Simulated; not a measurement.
## Magnetic state of CrI2 from several starts

Does CrI2 prefer parallel or opposed moments?

Method: PBEsol with U = 3.5 eV on Cr d; plane-wave spin-polarised DFT, collinear, default PAW files, self-consistent single point.

Report form: the programs' logs are mostly left out.

In doubt: couplings from runs with rigid moments are approximate, which bears on exchange couplings and what follows from them.

### Step 1. The structure

It takes space group Cmc2_1 (No. 36, orthorhombic). Conventional cell: a = 3.951 Å, b = 8.042 Å, c = 14.657 Å, α = 90.00°, β = 90.00°, γ = 90.00°. Nearest to Cr lie 5 I at 2.73 to 3.48 Å. Nearest to I lie 2 Cr at 2.73 Å. Nearest to I lie 3 Cr at 2.73 to 3.48 Å. Farther neighbours and most contacts between anions are not listed.

### Step 2. Order 1, typed as ferro ++

The first start has every moment pointing the same way.

input.yaml

```yaml
crystal:
  lattice:
    - [1.975581, -4.020933, 0.0]
    - [1.975581, 4.020933, 0.0]
    - [0.0, 0.0, 14.657472]
  atoms:
    - { symbol: Cr, position: [0.795347, 0.204653, 0.123586], spin: 3.0 }
    - { symbol: Cr, position: [0.204653, 0.795347, 0.623586], spin: 3.0 }
    - { symbol: I, position: [0.208901, 0.791099, 0.243408] }
    - { symbol: I, position: [0.791099, 0.208901, 0.743408] }
    - { symbol: I, position: [0.586805, 0.413195, 0.512006] }
    - { symbol: I, position: [0.413195, 0.586805, 0.012006] }
magnetization:
  spin_polarized: true
kpoints:
  mp_grid: { grid: [10, 10, 2] }
hamiltonian:
  xc: pbesol
  hubbard:
    sites: [{ species: Cr, l: d, u_eff: 3.5 }]
    projectors: ortho-atomic
scf:
  occupations: { method: fermi_dirac, width: 0.05 }
checkpoint:
  write: ground.run
  compress: false
  write_wavefunctions: false
  write_every: 100000
```

Run with:

```console
> dft run input.yaml --threads 4 --pin off --max-ram 15360MiB --backend cpu --events-out ev --progress --plain --runs-dir out
```

Wall time 89 s (4 threads of Arm Neoverse V1, shared host); peak memory 1.7 GiB; 5.8 min of CPU time.

Site moment by atom:

```tsv
atom	site moment (μB)
Cr1	3.77
Cr2	3.77
I3	-0.09
I4	-0.09
I5	-0.09
I6	-0.09
```

The run ends ferromagnetic, with moments up to 3.77 μB.

### Step 3. Start 2: antiferro q=(0,1/2,0) +−+−

Wavevectors q are in fractions of the reciprocal vectors of the first cell as typed.

Opposed moments come next; the k mesh has the same density, so that energies compare.

The shells start from the occupation matrices of the lowest run so far, in the hope that the orders share one orbital state.

This order needs a doubled cell of 12 atoms.

input.yaml

```yaml
crystal:
  lattice:
    - [1.975581, -4.020933, 0.0]
    - [3.951162, 8.041866, 0.0]
    - [0.0, 0.0, 14.657472]
  atoms:
    - { symbol: Cr, position: [0.795347, 0.1023265, 0.123586], spin: 3.0 }
    - { symbol: Cr, position: [0.795347, 0.6023265, 0.123586], spin: -3.0 }
    - { symbol: Cr, position: [0.204653, 0.3976735, 0.623586], spin: 3.0 }
    - { symbol: Cr, position: [0.204653, 0.8976735, 0.623586], spin: -3.0 }
    - { symbol: I, position: [0.208901, 0.3955495, 0.243408] }
    - { symbol: I, position: [0.208901, 0.8955495, 0.243408] }
    - { symbol: I, position: [0.791099, 0.1044505, 0.743408] }
    - { symbol: I, position: [0.791099, 0.6044505, 0.743408] }
    - { symbol: I, position: [0.586805, 0.2065975, 0.512006] }
    - { symbol: I, position: [0.586805, 0.7065975, 0.512006] }
    - { symbol: I, position: [0.413195, 0.2934025, 0.012006] }
    - { symbol: I, position: [0.413195, 0.7934025, 0.012006] }
magnetization:
  spin_polarized: true
kpoints:
  mp_grid: { grid: [10, 5, 2] }
hamiltonian:
  xc: pbesol
  hubbard:
    occupation_matrices:
      a0_more:
        matrix:
          - [0.994, 0.0, 0.002, -0.0007, 0.0]
          - [0.0, 0.5638, 0.0, 0.0, 0.2063]
          - [0.002, 0.0, 0.9905, 0.0048, 0.0]
          - [-0.0007, 0.0, 0.0048, 0.9895, 0.0]
          - [0.0, 0.2063, 0.0, 0.0, 0.8971]
      a0_less:
        matrix:
          - [0.0314, 0.0, -0.0047, -0.0028, 0.0]
          - [0.0, 0.1465, 0.0, 0.0, -0.0572]
          - [-0.0047, 0.0, 0.0349, -0.0058, 0.0]
          - [-0.0028, 0.0, -0.0058, 0.0395, 0.0]
          - [0.0, -0.0572, 0.0, 0.0, 0.0564]
      a1_more:
        matrix:
          - [0.994, 0.0, -0.002, -0.0007, 0.0]
          - [0.0, 0.5638, 0.0, 0.0, -0.2063]
          - [-0.002, 0.0, 0.9905, -0.0048, 0.0]
          - [-0.0007, 0.0, -0.0048, 0.9895, 0.0]
          - [0.0, -0.2063, 0.0, 0.0, 0.8971]
      a1_less:
        matrix:
          - [0.0314, 0.0, 0.0047, -0.0028, 0.0]
          - [0.0, 0.1465, 0.0, 0.0, 0.0572]
          - [0.0047, 0.0, 0.0349, 0.0058, 0.0]
          - [-0.0028, 0.0, 0.0058, 0.0395, 0.0]
          - [0.0, 0.0572, 0.0, 0.0, 0.0564]
    sites:
      - { site: 0, l: d, u_eff: 3.5, starting_ns: [{ spin: up, occupation_matrix: a0_more }, { spin: down, occupation_matrix: a0_less }] }
      - { site: 1, l: d, u_eff: 3.5, starting_ns: [{ spin: up, occupation_matrix: a0_less }, { spin: down, occupation_matrix: a0_more }] }
      - { site: 2, l: d, u_eff: 3.5, starting_ns: [{ spin: up, occupation_matrix: a1_more }, { spin: down, occupation_matrix: a1_less }] }
      - { site: 3, l: d, u_eff: 3.5, starting_ns: [{ spin: up, occupation_matrix: a1_less }, { spin: down, occupation_matrix: a1_more }] }
    projectors: ortho-atomic
scf:
  occupations: { method: fermi_dirac, width: 0.05 }
  lower_state_search: "off"
checkpoint:
  write: ground.run
  compress: false
  write_wavefunctions: false
  write_every: 100000
```

Elapsed: 2 min, on 4 threads; peak memory 4.3 GiB; 8.1 min of CPU time.

Site moment by atom:

```tsv
atom	site moment (μB)
Cr1	3.75
Cr2	-3.75
Cr3	3.75
Cr4	-3.75
I5	0.00
I6	0.00
I7	0.00
I8	0.00
I9	0.01
I10	-0.01
I11	0.01
I12	-0.01
```

The run ends antiferromagnetic, with moments up to 3.75 μB, 3.60 meV an atom above the first run in free energy.

### Step 4. Run 3 (antiferro q=(1/2,1/2,0) +−+−)

The density is converged from the given moments; the state reached depends on that start.

The shells start from the occupation matrices of the lowest run so far, in the hope that the orders share one orbital state.

The cell is doubled to 12 atoms to hold this order.

This run holds the same structure in another cell (a 4.480 → 8.960 Å, b 8.960 → 3.951 Å, γ 127.7 → 63.8°).

input.yaml, the sections that differ from step 3:

```yaml
crystal:
  lattice:
    - [3.951162, -8.041866, 0.0]
    - [3.951162, 0.0, 0.0]
    - [0.0, 0.0, 14.657472]
  atoms:
    - { symbol: Cr, position: [0.295347, 0.204653, 0.123586], spin: 3.0 }
    - { symbol: Cr, position: [0.795347, 0.204653, 0.123586], spin: -3.0 }
    - { symbol: Cr, position: [0.704653, 0.795347, 0.623586], spin: 3.0 }
    - { symbol: Cr, position: [0.204653, 0.795347, 0.623586], spin: -3.0 }
    - { symbol: I, position: [0.708901, 0.791099, 0.243408] }
    - { symbol: I, position: [0.208901, 0.791099, 0.243408] }
    - { symbol: I, position: [0.291099, 0.208901, 0.743408] }
    - { symbol: I, position: [0.791099, 0.208901, 0.743408] }
    - { symbol: I, position: [0.086805, 0.413195, 0.512006] }
    - { symbol: I, position: [0.586805, 0.413195, 0.512006] }
    - { symbol: I, position: [0.913195, 0.586805, 0.012006] }
    - { symbol: I, position: [0.413195, 0.586805, 0.012006] }
kpoints:
  mp_grid: { grid: [5, 10, 2] }
# magnetization, hamiltonian, scf, checkpoint: as in step 3
```

Wall time 85 s (4 threads); peak memory 3.3 GiB.

Site moment by atom:

```tsv
atom	site moment (μB)
Cr1	3.77
Cr2	-3.77
Cr3	3.77
Cr4	-3.77
I5	0.10
I6	-0.10
I7	0.10
I8	-0.10
I9	0.10
I10	-0.10
I11	0.10
I12	-0.10
```

The run ends antiferromagnetic, with moments up to 3.77 μB, 1.38 meV an atom below the first run in free energy.

### Step 5. Run 4 (ferro ++)

An open shell under U can end in several orbital states, so this order is run again from the occupation matrices of the lowest run so far.

input.yaml

```yaml
crystal:
  lattice:
    - [1.975581, -4.020933, 0.0]
    - [1.975581, 4.020933, 0.0]
    - [0.0, 0.0, 14.657472]
  atoms:
    - { symbol: Cr, position: [0.795347, 0.204653, 0.123586], spin: 3.0 }
    - { symbol: Cr, position: [0.204653, 0.795347, 0.623586], spin: 3.0 }
    - { symbol: I, position: [0.208901, 0.791099, 0.243408] }
    - { symbol: I, position: [0.791099, 0.208901, 0.743408] }
    - { symbol: I, position: [0.586805, 0.413195, 0.512006] }
    - { symbol: I, position: [0.413195, 0.586805, 0.012006] }
magnetization:
  spin_polarized: true
kpoints:
  mp_grid: { grid: [10, 10, 2] }
hamiltonian:
  xc: pbesol
  hubbard:
    occupation_matrices:
      a0_more:
        matrix:
          - [0.9941, 0.0, 0.0019, -0.0006, 0.0]
          - [0.0, 0.5647, 0.0, 0.0, 0.2069]
          - [0.0019, 0.0, 0.9901, 0.005, 0.0]
          - [-0.0006, 0.0, 0.005, 0.9893, 0.0]
          - [0.0, 0.2069, 0.0, 0.0, 0.8964]
      a0_less:
        matrix:
          - [0.0313, 0.0, -0.0043, -0.0032, 0.0]
          - [0.0, 0.1467, 0.0, 0.0, -0.0569]
          - [-0.0043, 0.0, 0.0368, -0.0066, 0.0]
          - [-0.0032, 0.0, -0.0066, 0.0396, 0.0]
          - [0.0, -0.0569, 0.0, 0.0, 0.0566]
      a1_more:
        matrix:
          - [0.9941, 0.0, -0.0019, -0.0006, 0.0]
          - [0.0, 0.5647, 0.0, 0.0, -0.2069]
          - [-0.0019, 0.0, 0.9901, -0.005, 0.0]
          - [-0.0006, 0.0, -0.005, 0.9893, 0.0]
          - [0.0, -0.2069, 0.0, 0.0, 0.8964]
      a1_less:
        matrix:
          - [0.0313, 0.0, 0.0043, -0.0032, 0.0]
          - [0.0, 0.1467, 0.0, 0.0, 0.0569]
          - [0.0043, 0.0, 0.0368, 0.0066, 0.0]
          - [-0.0032, 0.0, 0.0066, 0.0396, 0.0]
          - [0.0, 0.0569, 0.0, 0.0, 0.0566]
    sites:
      - { site: 0, l: d, u_eff: 3.5, starting_ns: [{ spin: up, occupation_matrix: a0_more }, { spin: down, occupation_matrix: a0_less }] }
      - { site: 1, l: d, u_eff: 3.5, starting_ns: [{ spin: up, occupation_matrix: a1_more }, { spin: down, occupation_matrix: a1_less }] }
    projectors: ortho-atomic
scf:
  occupations: { method: fermi_dirac, width: 0.05 }
  lower_state_search: "off"
checkpoint:
  write: ground.run
  compress: false
  write_wavefunctions: false
  write_every: 100000
```

It took 64 s on 4 threads; peak memory 1.6 GiB; 4.2 min of CPU time.

The run ends ferromagnetic, with moments up to 3.77 μB.

It ends on the same state as the earlier run of this order.

### Step 6. Run 5 (antiferro q=(0,1/2,0) +−+−)

An open shell under U can end in several orbital states, so this order is run again from the occupation matrices of the lowest run so far.

input.yaml: that of step 5 with these lines changed.

```diff
@@ -3,11 +3,17 @@
     - [1.975581, -4.020933, 0.0]
-    - [1.975581, 4.020933, 0.0]
+    - [3.951162, 8.041866, 0.0]
     - [0.0, 0.0, 14.657472]
   atoms:
-    - { symbol: Cr, position: [0.795347, 0.204653, 0.123586], spin: 3.0 }
-    - { symbol: Cr, position: [0.204653, 0.795347, 0.623586], spin: 3.0 }
-    - { symbol: I, position: [0.208901, 0.791099, 0.243408] }
-    - { symbol: I, position: [0.791099, 0.208901, 0.743408] }
-    - { symbol: I, position: [0.586805, 0.413195, 0.512006] }
-    - { symbol: I, position: [0.413195, 0.586805, 0.012006] }
+    - { symbol: Cr, position: [0.795347, 0.1023265, 0.123586], spin: 3.0 }
+    - { symbol: Cr, position: [0.795347, 0.6023265, 0.123586], spin: -3.0 }
+    - { symbol: Cr, position: [0.204653, 0.3976735, 0.623586], spin: 3.0 }
+    - { symbol: Cr, position: [0.204653, 0.8976735, 0.623586], spin: -3.0 }
+    - { symbol: I, position: [0.208901, 0.3955495, 0.243408] }
+    - { symbol: I, position: [0.208901, 0.8955495, 0.243408] }
+    - { symbol: I, position: [0.791099, 0.1044505, 0.743408] }
+    - { symbol: I, position: [0.791099, 0.6044505, 0.743408] }
+    - { symbol: I, position: [0.586805, 0.2065975, 0.512006] }
+    - { symbol: I, position: [0.586805, 0.7065975, 0.512006] }
+    - { symbol: I, position: [0.413195, 0.2934025, 0.012006] }
+    - { symbol: I, position: [0.413195, 0.7934025, 0.012006] }
 magnetization:
@@ -15,3 +21,3 @@
 kpoints:
-  mp_grid: { grid: [10, 10, 2] }
+  mp_grid: { grid: [10, 5, 2] }
 hamiltonian:
@@ -50,3 +56,5 @@
       - { site: 0, l: d, u_eff: 3.5, starting_ns: [{ spin: up, occupation_matrix: a0_more }, { spin: down, occupation_matrix: a0_less }] }
-      - { site: 1, l: d, u_eff: 3.5, starting_ns: [{ spin: up, occupation_matrix: a1_more }, { spin: down, occupation_matrix: a1_less }] }
+      - { site: 1, l: d, u_eff: 3.5, starting_ns: [{ spin: up, occupation_matrix: a0_less }, { spin: down, occupation_matrix: a0_more }] }
+      - { site: 2, l: d, u_eff: 3.5, starting_ns: [{ spin: up, occupation_matrix: a1_more }, { spin: down, occupation_matrix: a1_less }] }
+      - { site: 3, l: d, u_eff: 3.5, starting_ns: [{ spin: up, occupation_matrix: a1_less }, { spin: down, occupation_matrix: a1_more }] }
     projectors: ortho-atomic
```

Elapsed: 2 min, on 4 threads; peak memory 4.2 GiB.

The run ends antiferromagnetic, with moments up to 3.75 μB, 3.60 meV an atom above the first run in free energy.

It ends on the same state as the earlier run of this order.

### Step 7. The states side by side

Lowest of the starts tried; no proof of the ground state. Ranking, by row:

```tsv
typed order	final state	order kept	energy over the lowest (meV an atom)	energy (meV a magnetic atom)	largest moment (μB)	net moment (μB a cell)	atoms
antiferro q=(1/2,1/2,0) +-+-	antiferromagnetic	yes	0	0	3.769	0	12
ferro ++	ferromagnetic	yes	1.377	4.132	3.772	8	6
antiferro q=(0,1/2,0) +-+-	antiferromagnetic	yes	4.978	14.94	3.754	0	12
```

### Step 8. Against a Heisenberg model

Couplings from a run on the lowest state (rigid moments), the nearest shells, then any above a tenth of the largest J:

```tsv
pair	distance (Å)	mean J (meV)	range within the shell (meV)
Cr–Cr	3.95	2.23	0
Cr–Cr	4.48	-0.538	0
Cr–Cr	7.16	0.0377	0
Cr–Cr	7.63	0.00962	0
Cr–Cr	7.90	-1.04	0
Cr–Cr	8.03	4.4e-4	0.025
Cr–Cr	8.73	-0.00212	0
Cr–Cr	8.95	0.0336	0.049
```

With E = −Σ J e·e over ordered pairs, summed pair by pair out to 11.85 Å, the orders cost (meV a magnetic atom):

```tsv
typed order	self-consistent	from the couplings
antiferro q=(1/2,1/2,0) +-+-	0.0	0.0
ferro ++	4.1	4.1
antiferro q=(0,1/2,0) +-+-	14.9	11.1
```

### Step 9. Outcome

- lowest state found: antiferromagnetic (typed antiferro q=(1/2,1/2,0) +−+−)
- largest site moment in that state: 3.77 μB
- net moment a cell in that state: 0 μB
- next state: ferromagnetic, 4.13 meV a magnetic atom higher

What this shows: Of the runs that finished, the antiferromagnetic state from the start «antiferro q=(1/2,1/2,0) +−+−» lies lowest, with moments up to 3.77 μB, 4.1 meV a magnetic atom below the next, a ferromagnetic state. The moments on Cr change by no more than 1 % between the orders, so they keep their size. A coupling run on the lowest state with moments reads a negative rotation (-1.7 meV a cell at q = (0.00, 0.10, 0.00) of its cell, a point of a coarse mesh), so another order, collinear or not, may lie lower; for orders in the ranking the self-consistent energies outweigh this reading. The couplings rank the orders as the self-consistent runs do; the largest miss is 3.86 meV, on an order at 14.9 meV.

Caveats: Only 3 distinct end states were reached, which is no proof of the ground state: further patterns and wavevectors are not in the ranking. The cell is a computed entry of a database, at its computed volume; whether it is the phase that this substance takes at low temperature was not checked, so the results belong to this structure alone. The program's own search for lower states was off in the run that this rests on.

[Logs and program files are shortened in this print: banners, set-up blocks, solver, clock and traceback lines can be left out without a mark of their own.]

[Logs are printed without paths, hosts, clocks, repeated set-up lines and the standing remarks that a program may print on its own settings, such as how far it seeks lower states.]

[Hosts, paths, dates, database ids (printed as entryN), source tags and the programs' standing remarks are cut or masked in the printed files.]

[Where a cell is said to come from a database of computed structures, the database is the Materials Project.]
